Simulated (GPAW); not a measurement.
## AgI (F-43m): how ε∞ follows the gap

The empty bands of AgI (F-43m) are shifted up rigidly by Δ, and ε∞ is computed for each shift.

Cell: a, b, c = 4.577, 4.577, 4.577 Å (primitive vectors), 2 atoms.

Method: GPAW 26.7.0, PBE, RPA, k-mesh 9×9×9, local fields up to 50 eV, Lorentzian half width 0.15 eV.

Launch of the response step: `OMP_NUM_THREADS=1 python df.py`. The series took 3.7 min in all, its band step included, on 1 thread of Arm Neoverse V1, on a shared host.

```
Δ (eV)     ε∞
  0.00  5.049
  0.40  4.734
  0.80  4.477
  1.20  4.262
  1.60  4.077
  2.00      ?
```

With one effective transition at E₀ and fixed dipole strength, ε∞ − 1 = A/(E₀ + Δ), so 1/(ε∞ − 1) is linear in Δ.

Working, on the rows shown:

| x = Δ (eV) | y = 1/(ε∞ − 1) |
| --- | --- |
| 0 | 0.246975 |
| 0.4 | 0.267809 |
| 0.8 | 0.287604 |
| 1.2 | 0.30656 |
| 1.6 | 0.324992 |

Means: x̄ = 0.8, ȳ = 0.28679. Σ(x − x̄)(y − ȳ) = 0.07791, Σ(x − x̄)² = 1.6. Slope = 0.07791 / 1.6 = 0.0487; intercept = ȳ − slope · x̄ = 0.24783. Turned back into ε∞, the line misses the rows shown by at most 0.014.

What does the fit predict for the withheld row, and how well does it do?

At x = 2 the line gives y = 0.34522, that is 3.897. The run gave 3.916, so the extrapolation is off by 0.019, 1.7 % of the range in the table.

Refitted with all rows, the slope is 0.04788 and the intercept 0.24827. These give E₀ = intercept/slope = 5.2 eV, far above the least direct gap of 1.34 eV: most of the screening comes from transitions well over the edge. Over the first step ε∞ falls by 16 % per eV. The cell comes from an older database entry, whose edges can be off by a per cent or so. Excitons are left out; PBE gaps are as a rule too small. The values come from a sum over the points of one k-mesh and carry its error, which grows as the direct gap shrinks. This version of GPAW has incomplete matrix elements in the optical limit, which can lower ε − 1 by up to a tenth where first-row anions or d states rule. Spin-orbit coupling is left out.

[Logs are printed without paths, hosts, clocks, repeated set-up lines and the standing remarks that a program may print on its own settings, such as how far it seeks lower states.]
